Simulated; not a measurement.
# ZrSiO4 (I4_1/a): the gap up the ladder of methods

What gap does each level of theory give for ZrSiO4 (I4_1/a), and in what time?

Main program and level: unnamed code; density functionals, hybrids and G0W0, plane waves, PAW.

### 1. The structure

It takes space group I4_1/a (No. 88, tetragonal). The conventional cell has a = 4.734 Å, b = 4.734 Å, c = 10.510 Å, α = 90.00°, β = 90.00°, γ = 90.00°. Nearest to Zr lie 8 O at 2.14 to 2.27 Å. Si has 4 O at 1.66 Å nearest. Nearest to O lie 1 Si at 1.66 Å and 2 Zr at 2.14 to 2.27 Å. Farther neighbours and most contacts between anions are not listed.

Geometry: measured cell, ions relaxed with LDA. The runs that relaxed it are not among those shown.

The logs state that the PAW files were generated under PBE.

### 2. LDA on the 8×8×8 mesh

Levels along a band path and on the mesh show where this functional puts the band edges.

This step: DFT, LDA, plane waves, PAW; PAW set soft_1.

input.yaml

```yaml
crystal:
  lattice:
    - [-2.367, 2.367, 5.255]
    - [2.367, -2.367, 5.255]
    - [2.367, 2.367, -5.255]
  atoms:
    - { symbol: Zr, position: [0.5, 0.5, 0.0] }
    - { symbol: Zr, position: [0.25, 0.75, 0.5] }
    - { symbol: Si, position: [0.0, 0.0, 0.0] }
    - { symbol: Si, position: [0.75, 0.25, 0.5] }
    - { symbol: O, position: [0.2361083214, 0.3372749284, 0.418082144] }
    - { symbol: O, position: [0.0872749284, 0.1691927844, 0.601166607] }
    - { symbol: O, position: [0.9191927844, 0.8180261774, 0.581917856] }
    - { symbol: O, position: [0.5680261774, 0.4861083214, 0.398833393] }
    - { symbol: O, position: [0.5138916786, 0.9127250716, 0.081917856] }
    - { symbol: O, position: [0.6627250716, 0.0808072156, 0.898833393] }
    - { symbol: O, position: [0.8308072156, 0.4319738226, 0.918082144] }
    - { symbol: O, position: [0.1819738226, 0.7638916786, 0.101166607] }
kpoints:
  mp_grid: { grid: [8, 8, 8] }
  band_path:
    path:
      - [[0.0, 0.0, 0.0], [0.0, 0.0, 0.5], [0.25, 0.25, 0.25], [0.0, 0.5, 0.0], [0.0, 0.0, 0.0], [0.5, 0.5, -0.5], [0.30072138, 0.69927862, -0.30072138]]
      - [[-0.30072138, 0.30072138, 0.30072138], [0.0, 0.0, 0.0]]
      - [[0.0, 0.0, 0.5], [-0.10144277, 0.10144277, 0.5]]
      - [[0.5, 0.5, -0.10144277], [0.5, 0.5, -0.5]]
    npoints: 10
hamiltonian:
  xc: lda
  pseudopotentials: { kind: paw, paw: { folder: soft_1 }, xc_functional: pbe }
scf:
  occupations: { method: fermi_dirac, width: 0.02 }
  n_extra_bands: 8
output:
  eigenvalues: true
  write_density: true
  write_potential: true
  elf: true
  volumetric_format: npy
```

Started as:

```console
> dft run input.yaml --threads 3 --pin off --max-ram 92160MiB --backend cuda --events-out ev --progress --plain --runs-dir out --devices 1 --max-vram 13GiB
```

Numbers of over 12 decimals in the logs are rounded to 6 here.

The program printed:

```text
scf.n_extra_bands = 8 over 40 filled bands (N_el = 80.0): the run solves 48 bands
GPUs: using 1 of 1 available (devices: 1).
Engine: dft, x86_64-unknown-linux-gnu
Pseudopotentials: kind: paw
Pseudopotential: Zr, paw, valence charge 12, recommended cutoff 420 eV (normal), soft_1/Zr.paw
Pseudopotential: Si, paw, valence charge 4, recommended cutoff 420 eV (normal), soft_1/Si.paw
Pseudopotential: O, paw, valence charge 6, recommended cutoff 420 eV (normal), soft_1/O.paw
Functional definition: SPW92
  exchange = slater_x
  correlation = pw_c
device memory: the entry about to start is reckoned to put 4.7 GiB on a device that reports 58.2 GiB free (of which the cap on the GPU budget leaves the run 13.0 GiB)
GPU FFT provider: cuFFT
GPU libraries: cuBLAS 13.8.2, cuFFT 12.4.0, cuSOLVER 12.3.4
Crystal: 12 atoms, lattice volume = 117.769 Å³
Basis set: ecut = 420 eV, 2273 PW (Γ)
Bands: 48, of which v1, the nominal top of the filled ones, is band 40 counted from 1 (39 counted from 0)
Symmetry: 8 space group operations
Space group: I41/a (ITA 88), of the structure as read, at distance tolerance 4.9e-5 Å
k-points: 78 of 512
Non-local potential: Zr, projectors of the file, l = 0: 3, l = 1: 2, l = 2: 2, l = 3: 1
Non-local potential: Si, projectors of the file, l = 0: 2, l = 1: 2, l = 2: 1
Non-local potential: O, projectors of the file, l = 0: 2, l = 1: 2, l = 2: 1
PAW form: soft (Blöchl's): semilocal exchange-correlation on the pseudo side does not see the compensation charge
PAW frozen core: Zr, regenerated for the run's functional, and the local potential with it (the file was generated under x = pbe(κ = 0.804, μ = 0.219515), c = pbe(β = 0.066725))
PAW frozen core: Si, regenerated for the run's functional, and the local potential with it (the file was generated under x = pbe(κ = 0.804, μ = 0.219515), c = pbe(β = 0.066725))
PAW frozen core: O, regenerated for the run's functional, and the local potential with it (the file was generated under x = pbe(κ = 0.804, μ = 0.219515), c = pbe(β = 0.066725))
PAW one-centre angular grid: Zr, 590 points (default); XC on 64 Gauss nodes
PAW one-centre angular grid: Si, 110 points (default); XC on 64 Gauss nodes
PAW one-centre angular grid: O, 110 points (default); XC on 64 Gauss nodes
Initial density: superposition of atomic densities (chi_scale 0.1, normalization cell, long waves kept (reshape's long-wave potential 0.02 eV rms))
Initial wavefunctions: pseudopotential atomic-orbital guess
GPU buffer pool allocated for 91125 grid points (all kernels)
GPU transforms: local potential and band sums: pruned to the plane-wave sphere, on 45×45×45
Functional: x = slater, c = lda
SCF iter   1: F=—  HF=-13835.784773 eV  |F-HF|=—  |Δ(HF+E_count)|=         —  Δρ=8.39e-2  dr2=9.88e0  ethr=3.10e-3  ⟨swp⟩=6.2  Hψ=14577  notcnv=0
preconditioner: auto → Resta (q_TF=auto, 2.558 Å⁻¹)  ε∞=4.9  [insulator: Δε(μ)=3.979 eV  Ē_g=15.056 eV  σ=0.020 eV  W_gap=1.00  n_scr=32 (ndim 8)  ℏωp=29.8 eV  f_vac=0.000  D(μ)=0.00/eV (n_scr^D=0)  ε∞_Penn≈4.9]
SCF iter   2: F=—  HF=-13833.488607 eV  |F-HF|=—  |Δ(HF+E_count)|=    2.30e0  Δρ=4.03e-2  dr2=2.09e0  ethr=3.10e-3  ⟨swp⟩=2.7  Hψ=7220  notcnv=0  defer=231
SCF iter   3: F=—  HF=-13832.987533 eV  |F-HF|=—  |Δ(HF+E_count)|=   5.01e-1  Δρ=1.49e-2  dr2=2.56e-1  ethr=2.62e-3  ⟨swp⟩=2.9  Hψ=6012  notcnv=0  defer=231
SCF iter   4: F=—  HF=-13832.933940 eV  |F-HF|=—  |Δ(HF+E_count)|=   5.36e-2  Δρ=4.51e-3  dr2=1.44e-2  ethr=3.20e-4  ⟨swp⟩=2.0  Hψ=6372  notcnv=0  defer=231
SCF iter   5: F=—  HF=-13832.932833 eV  |F-HF|=—  |Δ(HF+E_count)|=   1.11e-3  Δρ=5.79e-4  dr2=5.28e-4  ethr=1.80e-5  ⟨swp⟩=2.0  Hψ=5788  notcnv=0  defer=231
SCF iter   6: F=—  HF=-13832.932705 eV  |F-HF|=—  |Δ(HF+E_count)|=   1.28e-4  Δρ=1.71e-4  dr2=3.61e-5  ethr=6.60e-7  ⟨swp⟩=2.0  Hψ=5433  notcnv=0  defer=231
SCF iter   7: F=—  HF=-13832.932859 eV  |F-HF|=—  |Δ(HF+E_count)|=   1.53e-4  Δρ=2.29e-5  dr2=5.35e-7  ethr=4.51e-8  ⟨swp⟩=2.0  Hψ=5935  notcnv=0  defer=231
SCF iter   8: F=-13832.932859 eV  HF=-13832.932859 eV  |F-HF|=1.75e-9  |Δ(HF+E_count)|=   7.23e-8  Δρ=3.47e-6  dr2=1.14e-8  ethr=1.25e-10  ⟨swp⟩=10.7  Hψ=14776  notcnv=0
SCF 1 converged in 8 iterations: F = -13832.932859 eV  dr2 = 1.14e-8
[...]
device memory: the entry about to start is reckoned to put 3.5 GiB on a device that reports 58.1 GiB free (of which the cap on the GPU budget leaves the run 13.0 GiB)
NSCF: frozen V_eff on 94 k-points
SCF converged after 8 iterations
Free energy (F): -13832.932859 eV
Harris-Foulkes:  -13832.932859 eV  (|F-HF|=1.75e-9)
Internal energy: -13832.932859 eV  (E = F + TS)
E sigma→0 (E₀):  -13832.932859 eV
Fermi energy:    11.837666 eV
--- Per-component energies (eV) ---
  E_band       = -146.650703
  E_kinetic    = 2079.863640
  E_local      = -3610.700967  (includes V_loc(G=0)·N_el)
  E_nonlocal   = 631.061616
  E_hartree    = 1252.736228
  E_xc         = -989.865949
  E_vxc        = -1195.250873  (∫ρ·V_xc dr)
  E_paw        = -7904.015950  (= ΣΔE_a)
  E_vpaw       = -557.101326  (= ΣTr[D̂ρ^β])
  E_aug_tail   = 0.006592  (compensation charges beyond the density's cutoff)
  E_ewald      = -5293.702901
  E_core_change = 1.684834  (= ΣΔE_core)
  E_smearing   = -0.000000  (= −TS)
  E_closure    = 0.000000  (closes the sum)
  Σ components = -13832.932859   (vs F -13832.932859, Δ=0.00e0)
--- Band table (eV; the first three rows and the last of 78) ---
  k-point 0: bands = [... 36 lower, 8.9069, 9.3545, 9.7493, 9.7493, 14.0488, 14.6658, 15.6025, 15.6502, ... 4 higher]
  k-point 1: bands = [... 36 lower, 8.9001, 9.3077, 9.5314, 9.6027, 14.0842, 14.6200, 15.4376, 15.4438, ... 4 higher]
  k-point 2: bands = [... 36 lower, 8.7610, 9.1253, 9.2406, 9.2693, 14.0950, 14.3670, 15.0894, 15.2975, ... 4 higher]
  k-point 77: bands = [... 36 lower, 8.9864, 8.9864, 9.6264, 9.6264, 14.2739, 14.2739, 15.5236, 15.5236, ... 4 higher]
```

Run time: 10 s. Hardware: 1 × NVIDIA H100 80GB HBM3 (shared by 6 runs) with 3 threads of AMD EPYC 7R13 (Zen 3), shared host; peak memory 1 GiB.

This step gave:

```
filled bands         : 40
gap                  : 4.203 eV
valence top at       : Γ
conduction bottom at : R
least direct gap     : 4.299 eV
```

Over mesh and path the gap is 4.203 eV, from k = Γ to k = (-0.101, 0.101, 0.500). The least direct gap found is 4.299 eV, at k = Γ. On the 8×8×8 mesh alone the same run gives 4.204 eV, so that mesh misses an edge of LDA: 4.204 − 4.203 = +0.001 eV.

### 3. LDA+SOC on the 8×8×8 mesh

This run has two-component orbitals with spin-orbit coupling.

This step: DFT, LDA with spin-orbit coupling, plane waves, PAW; PAW set soft_1.

input.yaml, the sections that differ from step 2:

```yaml
kpoints:
  mp_grid: { grid: [8, 8, 8] }
  band_path:
    path:
      - [0.0, 0.0, 0.0]
      - [0.0, 0.0, 0.5]
      - [0.25, 0.25, 0.25]
      - [0.0, 0.5, 0.0]
      - [0.5, 0.5, -0.5]
      - [0.30072138, 0.69927862, -0.30072138]
      - [-0.30072138, 0.30072138, 0.30072138]
      - [-0.10144277, 0.10144277, 0.5]
    npoints: 1
hamiltonian:
  xc: lda
  pseudopotentials: { kind: paw_fr, paw: { folder: soft_1 }, xc_functional: pbe }
scf:
  occupations: { method: fixed }
  n_extra_bands: 16
magnetization:
  noncollinear: true
  spin_orbit: true
# crystal, output: as in step 2
```

The program printed:

```text
[...]
GPUs: using 1 of 1 available (devices: 1).
[...]
non-collinear run that drives no moment, with spin-orbit: no starting moment large enough to seed its density (crystal.atoms[].spin), no starting occupations that ask for one, no magnetisation constraint and no magnetic field, so the semilocal B_xc is pinned to zero
[...]
GPU FFT provider: cuFFT
GPU libraries: cuBLAS 13.8.2, cuFFT 12.4.0, cuSOLVER 12.3.4
Crystal: 12 atoms, lattice volume = 117.769 Å³
Basis set: ecut = 420 eV, 2273 PW (Γ)
Bands: 96, of which v1, the nominal top of the filled ones, is band 80 counted from 1 (79 counted from 0)
Symmetry: 8 space group operations + 8 with time reversal
[...]
k-points: 78 of 512
Projection manifold: j_resolved (fully-relativistic pseudo-atomic orbitals)
[...]
GPU buffer pool allocated for 91125 grid points (all kernels)
[...]
site 7: m = (+0.0000, +0.0000, +0.0000) μB, |m| = 0.0000 μB  (R = 0.68 Å)
  site 8: m = (+0.0000, +0.0000, +0.0000) μB, |m| = 0.0000 μB  (R = 0.68 Å)
  site 9: m = (+0.0000, +0.0000, +0.0000) μB, |m| = 0.0000 μB  (R = 0.68 Å)
  site 10: m = (+0.0000, +0.0000, +0.0000) μB, |m| = 0.0000 μB  (R = 0.68 Å)
  site 11: m = (+0.0000, +0.0000, +0.0000) μB, |m| = 0.0000 μB  (R = 0.68 Å)
Free energy (F): -13834.594653 eV
[...]
Internal energy: -13834.594653 eV  (E = F + TS)
E sigma→0 (E₀):  -13834.594653 eV
Fermi energy:    9.755993 eV
[...]
--- Band table (eV; the first three rows and the last of 78) ---
  k-point 0: bands = [... 76 lower, 9.7432, 9.7432, 9.7560, 9.7560, 14.0496, 14.0496, 14.6647, 14.6647, ... 12 higher]
  k-point 1: bands = [... 76 lower, 9.5313, 9.5313, 9.6034, 9.6034, 14.0851, 14.0851, 14.6192, 14.6192, ... 12 higher]
  k-point 2: bands = [... 76 lower, 9.2401, 9.2401, 9.2704, 9.2704, 14.0956, 14.0956, 14.3672, 14.3672, ... 12 higher]
  k-point 77: bands = [... 76 lower, 9.6264, 9.6264, 9.6264, 9.6264, 14.2743, 14.2743, 14.2743, 14.2743, ... 12 higher]
[key lines of the parts left out:]
SCF converged after 8 iterations
Magnetization: |M| = 0.0000 μB,  M = (+0.0000, +0.0000, +0.0000) μB
```

It took 14 s on 1 × NVIDIA H100 80GB HBM3 (shared by 6 runs) with 3 threads; peak memory 1.5 GiB; 23 s of CPU time.

Numbers from this step:

```yaml
gap: 4.196 eV
valence_top_at: Γ
conduction_bottom_at: R
least_direct_gap: 4.294 eV
```

Over mesh and listed points the gap is 4.196 eV, from k = Γ to k = (-0.101, 0.101, 0.500). The least direct gap found is 4.294 eV, at k = Γ. On the 8×8×8 mesh alone the same run gives 4.198 eV, so that mesh misses an edge of LDA+SOC: 4.198 − 4.196 = +0.002 eV. LDA+SOC against LDA: 4.196 − 4.203 = −0.007 eV, with the same mesh, set of files (read in its fully relativistic form for the spin-orbit run) and cutoff, and both edges at the same k points. The spin-orbit run sees mesh and listed points alone, so its gap is an upper bound: the coupling can move an edge off these points, and the change over the zone, its sign included where it is small, is not known.

### 4. HSE06 on the 4×4×4 mesh

HSE06 mixes in a quarter of exact exchange at short range.

This step: DFT, HSE06, plane waves, PAW; PAW set soft_1.

Edit input.yaml of step 3 so:

```diff
@@ -19,3 +19,3 @@
 kpoints:
-  mp_grid: { grid: [8, 8, 8] }
+  mp_grid: { grid: [4, 4, 4] }
   band_path:
@@ -32,10 +32,7 @@
 hamiltonian:
-  xc: lda
-  pseudopotentials: { kind: paw_fr, paw: { folder: soft_1 }, xc_functional: pbe }
+  xc: hse06
+  pseudopotentials: { kind: paw, paw: { folder: soft_1 } }
 scf:
   occupations: { method: fixed }
-  n_extra_bands: 16
-magnetization:
-  noncollinear: true
-  spin_orbit: true
+  n_extra_bands: 8
 output:
```

The program printed:

```text
[...]
GPUs: using 1 of 1 available (devices: 1).
[...]
davidson cushion auto → on  (no smearing: the cushion is to keep the highest requested band from converging to the state above it; pin scf.eigensolver.cushion to override)
[...]
GPU FFT provider: cuFFT
GPU libraries: cuBLAS 13.8.2, cuFFT 12.4.0, cuSOLVER 12.3.4
Crystal: 12 atoms, lattice volume = 117.769 Å³
Basis set: ecut = 420 eV, 2273 PW (Γ)
[...]
Fermi energy:    8.910571 eV
[...]
--- Band table (eV; the first three rows and the last of 14) ---
  k-point 0: bands = [... 36 lower, 8.0214, 8.5224, 8.9106, 8.9106, 15.0705, 15.6887, 16.5872, 16.6712, ... 4 higher]
  k-point 1: bands = [... 36 lower, 7.8577, 8.2536, 8.3881, 8.4319, 15.0898, 15.3956, 16.0676, 16.2956, ... 4 higher]
  k-point 2: bands = [... 36 lower, 8.1813, 8.1813, 8.3719, 8.3719, 15.0437, 15.0437, 15.9256, 15.9256, ... 4 higher]
  k-point 13: bands = [... 36 lower, 8.1476, 8.1476, 8.7772, 8.7772, 15.3045, 15.3045, 16.5337, 16.5337, ... 4 higher]
[key lines of the parts left out:]
Free energy (F): -14200.650444 eV
```

It took 44 s on 1 × NVIDIA H100 80GB HBM3 (shared by 6 runs) with 3 threads; peak memory 1.6 GiB.

Numbers from this step:

| Quantity | Value |
| --- | --- |
| gap | 6.054 eV |
| valence top at | Γ |
| conduction bottom at | R |
| least direct gap | 6.160 eV |
| exact-exchange fraction | 0.25 |

Over mesh and listed points the gap is 6.054 eV, from k = Γ to k = (-0.101, 0.101, 0.500). The least direct gap found is 6.160 eV, at k = Γ. On the 4×4×4 mesh alone the same run gives 6.081 eV, so that mesh misses an edge of HSE06: 6.081 − 6.054 = +0.027 eV. HSE06 against LDA: 6.054 − 4.203 = +1.851 eV. The runs also differ in mesh (8×8×8 and 4×4×4), so how much of this comes from the functional alone is not known.

### 5. PBE0 on the 4×4×4 mesh

PBE0 mixes in a quarter of exact exchange at all distances.

This step: DFT, PBE0, plane waves, PAW; PAW set soft_1.

Edit input.yaml of step 4 so:

```diff
@@ -32,3 +32,3 @@
 hamiltonian:
-  xc: hse06
+  xc: pbe0
   pseudopotentials: { kind: paw, paw: { folder: soft_1 } }
```

The program printed:

```text
[...]
GPUs: using 1 of 1 available (devices: 1).
[...]
GPU FFT provider: cuFFT
GPU libraries: cuBLAS 13.8.2, cuFFT 12.4.0, cuSOLVER 12.3.4
Crystal: 12 atoms, lattice volume = 117.769 Å³
Basis set: ecut = 420 eV, 2273 PW (Γ)
Bands: 48, of which v1, the nominal top of the filled ones, is band 40 counted from 1 (39 counted from 0)
Symmetry: 8 space group operations
[...]
k-points: 14 of 64
[...]
Fermi energy:    8.516217 eV
[...]
--- Band table (eV; the first three rows and the last of 14) ---
  k-point 0: bands = [... 36 lower, 7.6205, 8.1266, 8.5162, 8.5162, 15.4527, 16.0743, 16.9797, 17.0560, ... 4 higher]
  k-point 1: bands = [... 36 lower, 7.4551, 7.8542, 7.9901, 8.0322, 15.4723, 15.7795, 16.4520, 16.6795, ... 4 higher]
  k-point 2: bands = [... 36 lower, 7.7835, 7.7835, 7.9724, 7.9724, 15.4249, 15.4249, 16.3056, 16.3056, ... 4 higher]
  k-point 13: bands = [... 36 lower, 7.7506, 7.7506, 8.3812, 8.3812, 15.6884, 15.6884, 16.9221, 16.9221, ... 4 higher]
[key lines of the parts left out:]
Free energy (F): -14201.204108 eV
```

Wall time 49 s (1 × NVIDIA H100 80GB HBM3 (shared by 6 runs) with 3 threads); peak memory 1.7 GiB; 83 s of CPU time.

This step gave:

* gap: 6.828 eV
* valence top at: Γ
* conduction bottom at: R
* least direct gap: 6.936 eV
* exact-exchange fraction: 0.25

Over mesh and listed points the gap is 6.828 eV, from k = Γ to k = (-0.101, 0.101, 0.500). The least direct gap found is 6.936 eV, at k = Γ. On the 4×4×4 mesh alone the same run gives 6.855 eV, so that mesh misses an edge of PBE0: 6.855 − 6.828 = +0.027 eV. PBE0 against HSE06: 6.828 − 6.054 = +0.774 eV, with the same mesh, files and cutoff, and both edges at the same k points.

### 6. G0W0@LDA, 4×4×4 mesh, 645 empty bands, screening to 180 eV, PAW set soft_1 files

G0W0 replaces the xc potential by a self-energy built once from the orbitals of the start. Levels are corrected in the window of bands that the input names, at points of the mesh.

This step: G0W0 on LDA, plane waves, PAW; PAW set soft_1.

Edit input.yaml of step 5 so:

```diff
@@ -20,24 +20,12 @@
   mp_grid: { grid: [4, 4, 4] }
-  band_path:
-    path:
-      - [0.0, 0.0, 0.0]
-      - [0.0, 0.0, 0.5]
-      - [0.25, 0.25, 0.25]
-      - [0.0, 0.5, 0.0]
-      - [0.5, 0.5, -0.5]
-      - [0.30072138, 0.69927862, -0.30072138]
-      - [-0.30072138, 0.30072138, 0.30072138]
-      - [-0.10144277, 0.10144277, 0.5]
-    npoints: 1
 hamiltonian:
-  xc: pbe0
-  pseudopotentials: { kind: paw, paw: { folder: soft_1 } }
+  xc: lda
+  pseudopotentials: { kind: paw, paw: { folder: soft_1 }, xc_functional: pbe }
 scf:
   occupations: { method: fixed }
-  n_extra_bands: 8
-output:
-  eigenvalues: true
-  write_density: true
-  write_potential: true
-  elf: true
-  volumetric_format: npy
+gw:
+  n_empty_bands: 645
+  ecut_chi: 180.0
+  qp_bands: [v4, c4]
+  qp_kpoints: band_edges
+  screening: { model: contour_deformation }
```

The program printed:

```text
GPUs: using 1 of 1 available (devices: 1).
[...]
GPU FFT provider: cuFFT
GPU libraries: cuBLAS 13.8.2, cuFFT 12.4.0, cuSOLVER 12.3.4
Crystal: 12 atoms, lattice volume = 117.769 Å³
Basis set: ecut = 420 eV, 2273 PW (Γ)
Bands: 52, of which v1, the nominal top of the filled ones, is band 40 counted from 1 (39 counted from 0)
Symmetry: 8 space group operations
[...]
k-points: 14 of 64
[...]
0    44     15.6502   -12.4244    -5.3497   -19.1456  0.7932    17.0451    17.0215  root
[...]
13    41     14.2739   -11.3737    -5.5764   -18.3245  0.7955    15.6723    15.6483  root
    13    42     14.2739   -11.3737    -5.5764   -18.3245  0.7955    15.6723    15.6483  root
    13    43     15.5236   -12.7292    -5.4971   -19.6351  0.7910    16.9578    16.9323  root
    13    44     15.5236   -12.7292    -5.4971   -19.6351  0.7910    16.9578    16.9323  root
[key lines of the parts left out:]
SCF converged after 8 iterations
Free energy (F): -13832.932732 eV
Fermi energy:    9.749358 eV
```

Run time: 68 s. Hardware: 1 × NVIDIA H100 80GB HBM3 (shared by 6 runs) with 3 threads; peak memory 2.4 GiB.

This step gave:

| Property | Result |
| --- | --- |
| bands summed | 685 |
| RPA ε∞ on this mesh (eigenvalues) | 4.391, 4.454, 4.454 |
| plane waves in the screening matrix | 631 |
| G0W0 gap over the corrected points | 6.351 eV |
| k of the valence top | 0, 0, 0 |
| k of the conduction bottom | 0, 0.25, -0.5 |
| starting gap on the mesh | 4.231 eV |
| Z at the valence top | 0.7664 |
| Z at the conduction bottom | 0.8022 |
| least direct G0W0 gap over the corrected points | 6.445 eV |

Over all 14 irreducible mesh points the G0W0 gap is 6.351 eV, from k = Γ to k = (0.000, 0.250, -0.500). The LDA gap of this run on the mesh is 4.231 eV. The two states that bound the G0W0 gap lie that far apart at the start, so the correction of the gap is 6.351 − 4.231 = +2.120 eV.

[end of part 1 of 2]

[Paths, hosts, dates, memory and timing lines, banners, echoed tables and standing remarks are left out of the program output.]

[Logs are printed without paths, hosts, clocks, repeated set-up lines and the standing remarks that a program may print on its own settings, such as how far it seeks lower states.]

[Runs of the session that timed out or met a known fault of the program may be left out.]

[Cells called generated may have been cut or substituted from an entry of the Crystallography Open Database or the Materials Project.]

[Hosts, paths, dates, database ids (printed as entryN), source tags and the programs' standing remarks are cut or masked in the printed files.]

[Where an RPA ε∞ is given, it is that of the G0W0 mesh and is not shown converged in it. Names of k-points follow the symmetry that the program found, which can be lower than the space group named. Band edges on a path are those of the sampled points; other points can move an edge, and change direct to indirect where valleys lie close.]

[Hybrid gaps are those of their k-mesh and are not shown converged in it.]
